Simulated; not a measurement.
# Si_i (6-fold void) in SiC (P6_3mc), charge +2

One charge state (+2) of a self-interstitial in SiC (P6_3mc), run in a cell of 108 host atoms with 1 Si put in.

Method: plane-wave PAW DFT, r2SCAN and PBEsol; relaxation and single points of a defect supercell at fixed charge in a uniform background.

This is a report of a sequence of runs, with most program output left out.

## Step 1: Starting point

The cell holds 109 atoms: 55 Si and 54 C. Its edges and angles: a = 9.236 Å, b = 9.236 Å, c = 15.108 Å, α = 90.0°, β = 90.0°, γ = 120.0°. It derives from SiC (space group P6_3mc). Nearest the centre at fractional (0.111, 0.222, 0.437): Si109 at 0.00 Å, Si5 at 2.01 Å, Si53 at 2.01 Å, Si17 at 2.01 Å, C8 at 2.01 Å, C56 at 2.01 Å, C20 at 2.01 Å, Si74 at 2.37 Å. The cell carries charge +2.

Known beforehand: the electronic dielectric constant, (7.09, 7.09, 7.35), and the static one, (10.43, 10.43, 10.95), computed on the host (DFPT, PBEsol, on the r2SCAN cell), and a cell off the functional's own equilibrium shifts the ionic part.

The cell's shortest repeat is 9.2 Å.

## Step 2: Relaxation, r2SCAN

Random displacements of about 0.05 Å break the site symmetry at the start, so that the relaxation can reach a distorted minimum if there is one. Forces are taken at one point at (¼, ¼, ¼). The cell holds 2 electrons fewer than the neutral one, with a uniform background that keeps it neutral on the whole.

Contents of qp2.relax/input.yaml:

```yaml
crystal:
  lattice:
    - [3.07866498, 0.0, 0.0]
    - [-1.53933249, 2.66620208, 0.0]
    - [0.0, 0.0, 15.1078644]
  atoms:
    - { symbol: Si, position: [0.33333333, 0.66666667, 0.8329854] }
    - { symbol: Si, position: [0.66666667, 0.33333333, 0.3329854] }
    - { symbol: Si, position: [0.66666667, 0.33333333, 0.66650102] }
    - { symbol: Si, position: [0.33333333, 0.66666667, 0.16650102] }
    - { symbol: Si, position: [0.0, 0.0, 0.49972248] }
    - { symbol: Si, position: [0.0, 0.0, 0.99972248] }
    - { symbol: C, position: [0.0, 0.0, 0.87436694] }
    - { symbol: C, position: [0.0, 0.0, 0.37436694] }
    - { symbol: C, position: [0.33333333, 0.66666667, 0.70799668] }
    - { symbol: C, position: [0.66666667, 0.33333333, 0.20799668] }
    - { symbol: C, position: [0.66666667, 0.33333333, 0.54152848] }
    - { symbol: C, position: [0.33333333, 0.66666667, 0.04152848] }
  supercell: [3, 3, 1]
  defects:
    - { interstitial: { symbol: Si, position: [0.111111, 0.222222, 0.437048] } }
total_charge: 2
basis:
  ecutwfc: 500
  xc_grid: 2
hamiltonian:
  xc: r2scan
  pseudopotentials: { kind: paw, paw: { folder: soft_1 } }
kpoints:
  mp_grid: { grid: [1, 1, 1], shift: [0.25, 0.25, 0.25] }
scf:
  occupations: { method: fixed }
  max_iter: 80
output:
  forces: true
  charged_corrections:
    epsilon: [7.09, 7.09, 7.35]
    static_epsilon: [10.43, 10.43, 10.95]
relax:
  f_tol: 0.02
  max_steps: 80
  random_displacement: { amplitude: 0.05, seed: 5209 }
checkpoint:
  write: "../qp2.relax.run"
  compress: false
  write_wavefunctions: true
  write_every: 100000
```

Launch:

```sh
> dft run input.yaml --threads 4 --pin off --max-ram 15073MiB --backend cpu --events-out ev --progress --plain --runs-dir out
```

The job ended after 3.6 min (4 threads of Arm Neoverse V2, shared host; peak memory 3 GiB; 14 min of CPU time).

The steps of the relaxation:

```tsv
step	energy less that of the first step (eV)	largest force component (eV/Å)
1	0.0000	5.9208
2	-5.6465	2.8420
3	-7.2507	0.7816
4	-6.8355	1.8692
5	-7.4477	0.3260
6	-7.4549	0.0992
7	-7.4572	0.0146
8	-7.4572	0.0146
```

Relaxation step 4 was tried and not accepted.

The atoms that moved most (Å, from the sites as typed, ahead of the random displacement, the mean shift of all atoms taken out):

```tsv
atom	dx	dy	dz	length
Si109	-0.008	0.005	-0.359	0.359
Si14	-0.003	0.168	-0.137	0.217
Si74	-0.147	-0.079	-0.137	0.216
Si2	0.128	-0.073	-0.136	0.201
Si17	-0.021	0.012	0.151	0.153
Si5	-0.007	-0.013	0.147	0.148
Si53	0.007	0.013	0.146	0.147
C23	-0.006	0.056	0.070	0.090
```

The largest force component ends at 0.0146 eV/Å, within the tolerance of 0.02 eV/Å. The energy fell by 7.46 eV, counted from the randomly displaced start.

Neighbours of Si109 at the end:

```tsv
atom	distance (Å)
C20	1.866
C8	1.870
C56	1.870
Si53	2.309
Si17	2.310
Si5	2.310
Si2	2.358
Si74	2.363
Si14	2.363
```

## Step 3: Levels and charges at this geometry

Defect states can disperse in a cell of this size, so the energy is taken again at a 2×2×2 shifted mesh, on the relaxed structure. This run also reports how far each state near the gap is spread.

The sampling is now a 2×2×2 shifted mesh.

Contents of qp2.point/input.yaml:

```yaml
crystal:
  checkpoint: "../qp2.relax.run"
  host: checkpoint
total_charge: 2
basis:
  ecutwfc: 500
  xc_grid: 2
hamiltonian:
  xc: r2scan
  pseudopotentials: { kind: paw, paw: { folder: soft_1 } }
kpoints:
  mp_grid: { grid: [2, 2, 2], shift: [0.5, 0.5, 0.5] }
scf:
  occupations: { method: fermi_dirac, width: 0.01 }
  max_iter: 80
output:
  forces: true
  eigenvalues: true
  charged_corrections:
    epsilon: [7.09, 7.09, 7.35]
    static_epsilon: [10.43, 10.43, 10.95]
    defect_position: [0.111111, 0.222222, 0.437048]
  eigenstates: { localisation: true }
  populations: true
checkpoint:
  read: "../qp2.relax.run"
  write: "../qp2.point.run"
  compress: false
  write_wavefunctions: false
  write_every: 100000
```

Wall time 3.1 min (4 threads); peak memory 8 GiB; 12 min of CPU time.

Under r2SCAN at a 2×2×2 shifted mesh the largest force component on this structure is 0.18 eV/Å, so it isn't at rest in these settings.

States next to the filling edge at the first k-point, on the run's own zero (eigenstates.tsv). The participation number counts the atoms that a state is spread over, of 109; bands count from 0.

```tsv
spin	band	energy (eV)	occupation	participation	largest share on	share
both	211	8.919	2.00	56.0	C19	0.03
both	212	9.093	2.00	68.6	C19	0.03
both	213	9.132	2.00	64.6	C33	0.03
both	214	9.239	2.00	68.5	C103	0.03
both	215	9.365	2.00	56.5	C43	0.03
both	216	10.744	2.00	13.3	Si109	0.23
both	217	12.142	0.00	59.5	Si2	0.04
both	218	12.250	0.00	57.6	Si74	0.04
both	219	12.580	0.00	62.4	Si5	0.04
both	220	12.725	0.00	89.6	Si2	0.02
both	221	12.970	0.00	89.5	Si14	0.03
```

Under r2SCAN at the first k-point of a 2×2×2 shifted mesh, the highest filled state is spread over 13 of 109 atoms, and the lowest empty one, 1.40 eV above it, is spread over 60 of 109 atoms.

Löwdin populations of the atoms near the centre, and their excess over far atoms of the same element, which can also hold differences between inequivalent host sites (the log counts sites from 0):

```tsv
atom	distance from the centre (Å)	electrons	excess
Si109	0.36	3.246	0.321
C56	2.01	4.912	-0.060
C8	2.01	4.911	-0.060
C20	2.02	4.911	-0.061
Si53	2.10	2.950	0.024
Si5	2.10	2.949	0.024
Si17	2.11	2.947	0.022
C11	2.45	4.945	-0.026
```

## Step 4: Single point on the relaxed structure, PBEsol

PBEsol on the same structure is run to see how far the result rests on the functional, though not on the errors that semilocal functionals share. This run also reports how far each state near the gap is spread.

Contents of qp2.pbesol/input.yaml:

```yaml
crystal:
  checkpoint: "../qp2.relax.run"
  host: checkpoint
total_charge: 2
basis:
  ecutwfc: 420
  xc_grid: 2
hamiltonian:
  xc: pbesol
  pseudopotentials: { kind: paw, paw: { folder: soft_1 }, xc_functional: pbe }
kpoints:
  mp_grid: { grid: [2, 2, 2], shift: [0.5, 0.5, 0.5] }
scf:
  occupations: { method: fermi_dirac, width: 0.01 }
  max_iter: 80
output:
  forces: true
  eigenvalues: true
  charged_corrections:
    epsilon: [7.09, 7.09, 7.35]
    static_epsilon: [10.43, 10.43, 10.95]
    defect_position: [0.111111, 0.222222, 0.437048]
  eigenstates: { localisation: true }
  populations: true
  band_densities: [{ bands: [v1, v1] }, { bands: [c1, c1] }]
  write_density: true
  write_potential: true
  volumetric_format: npy
checkpoint:
  write: "../qp2.pbesol.run"
  compress: false
  write_wavefunctions: false
  write_every: 100000
```

The job ended after 2.2 min (4 threads; peak memory 6.1 GiB; 8.5 min of CPU time).

Under PBEsol at a 2×2×2 shifted mesh the largest force component on this structure is 0.21 eV/Å, so it isn't at rest in these settings.

Under PBEsol at the first k-point of a 2×2×2 shifted mesh, the highest filled state is spread over 14 of 109 atoms, and the lowest empty one, 1.12 eV above it, is spread over 62 of 109 atoms.

Smooth density of the highest filled band in the ac plane at fractional y = 0.222, through the centre, with atoms of Si and C within 0.45 Å of it.

Values in Å⁻³, 13 rows by 16 columns, each cell a mean:
```
0.00 0.00 0.00 0.00 0.00 0.00 0.00 0.00 0.00 0.00 0.00 0.00 0.00 0.00 0.00 0.00
0.00 0.00 0.00 0.00 0.00 0.00 0.00 0.00 0.00 0.00 0.00 0.00 0.00 0.00 0.00 0.00
0.00 0.00 0.00 0.00 0.00 0.00 0.00 0.00 0.00 0.00 0.00 0.00 0.00 0.00 0.00 0.00
0.00 0.00 0.00 0.00 0.00 0.00 0.00 0.00 0.00 0.00 0.00 0.00 0.00 0.00 0.00 0.00
0.00 0.00 0.00 0.00 0.00 0.00 0.00 0.00 0.00 0.00 0.00 0.00 0.00 0.00 0.00 0.00
0.00 0.00 0.00 0.00 0.01 0.00 0.00 0.00 0.00 0.00 0.00 0.00 0.00 0.00 0.00 0.01
0.05 0.15 0.14 0.04 0.01 0.01 0.00 0.00 0.00 0.00 0.00 0.00 0.00 0.00 0.01 0.01
0.04 0.08 0.08 0.03 0.00 0.01 0.00 0.00 0.00 0.00 0.00 0.00 0.00 0.00 0.01 0.00
0.00 0.00 0.00 0.00 0.00 0.00 0.00 0.00 0.00 0.00 0.00 0.00 0.00 0.00 0.00 0.00
0.00 0.00 0.00 0.00 0.00 0.00 0.00 0.00 0.00 0.00 0.00 0.00 0.00 0.00 0.00 0.00
0.00 0.00 0.00 0.00 0.00 0.00 0.00 0.00 0.00 0.00 0.00 0.00 0.00 0.00 0.00 0.00
0.00 0.00 0.00 0.00 0.00 0.00 0.00 0.00 0.00 0.00 0.00 0.00 0.00 0.00 0.00 0.00
0.00 0.00 0.00 0.00 0.00 0.00 0.00 0.00 0.00 0.00 0.00 0.00 0.00 0.00 0.00 0.00
```
Columns run along a (9.2 Å), rows up along c (15.1 Å). Atoms in or near the plane, at fractional coordinates: Si at (0.11, 0.83), Si at (0.11, 0.16), C at (0.11, 0.71), C at (0.11, 0.04), Si at (0.45, 0.83), Si at (0.45, 0.16), C at (0.45, 0.71), C at (0.44, 0.04), Si at (0.78, 0.83), Si at (0.78, 0.16), C at (0.78, 0.71), C at (0.78, 0.04), Si at (0.11, 0.41).

From the caveats of place-levels on the r2SCAN run of this state at a 2×2×2 shifted mesh, each cut to its opening words:

- charge +2: it parts from the run at its places by a charge that spreads by about 3.1 Å along one vector (1.4 Å or more is wide), by its potential at epsilon [7.09, 7.09, [...]
- charge +2: its sublattices stand up to 0.0450 Å off the host's, which by the two runs' forces adds about +0.01 eV to its energy against the host's, and moves the band [...]

## Step 5: Outcome

```yaml
charge: +2
total_moment: none, the run has no spin polarisation
energy_gained_in_the_first_finished_relaxation_of_this_state_as_set_up: 7.46 eV, from the start as set up
largest_displacement_from_the_places_given_at_the_start_r2scan: 0.36 Å
neighbours_of_si109_r2scan: C 1.87, C 1.87, C 1.87, Si 2.31, Si 2.31, Si 2.31, Si 2.36, Si 2.36, Si 2.36 Å
highest_filled_state_at_the_first_k_point_r2scan_2x2x2_shifted_mesh: spread over 13 of 109 atoms
lowest_empty_state_at_the_first_k_point_r2scan_2x2x2_shifted_mesh: 1.40 eV above it, spread over 60 of 109 atoms
highest_filled_state_at_the_first_k_point_pbesol_2x2x2_shifted_mesh: spread over 14 of 109 atoms
lowest_empty_state_at_the_first_k_point_pbesol_2x2x2_shifted_mesh: 1.12 eV above it, spread over 62 of 109 atoms
```

At charge +2 the cell relaxes by 7.46 eV from its start (a figure that depends in part on that start) in its first finished relaxation; after the last one (r2SCAN) atoms stand up to 0.36 Å from the places given at the start; at the first k-point (r2SCAN, 2×2×2 shifted mesh) the highest filled state is spread over 13 of 109 atoms and the lowest empty one lies 1.40 eV above it. place-levels (r2SCAN) holds charge +2 at 0 μB, and puts (+3/+2) at 0.46 eV and (+2/+1) at 2.00 eV above the valence top, with a gap of 2.37 eV. The energy fell by 7.457 eV from the randomly displaced start; against the sites as typed, Si109 ends farthest off, by 0.36 Å, once the mean shift is taken out. Under r2SCAN at a 2×2×2 shifted mesh the largest force component on this structure is 0.18 eV/Å, so it isn't at rest in these settings. Against a neutral run at the same places, place-levels reads the difference in charge as wide (3.09 Å where it is widest against the cell, wide from 1.39 Å); the carrier so read can be that of either run. Limits (r2SCAN results): r2SCAN makes the gap too small and tends to spread out bound carriers; force components of up to 0.18 eV/Å remain in a run at the final settings.

[Logs are printed without paths, hosts, clocks, repeated set-up lines and the standing remarks that a program may print on its own settings, such as how far it seeks lower states.]

[Hosts, paths, dates, database ids (printed as entryN), source tags and the programs' standing remarks are cut or masked in the printed files.]

[A defect's name tells the site on which it was built; relaxed atoms can leave that site.]

[For some hosts the program warned that the k-mesh of the response run may be too coarse for force constants and the static dielectric constant; such warnings are not shown here.]
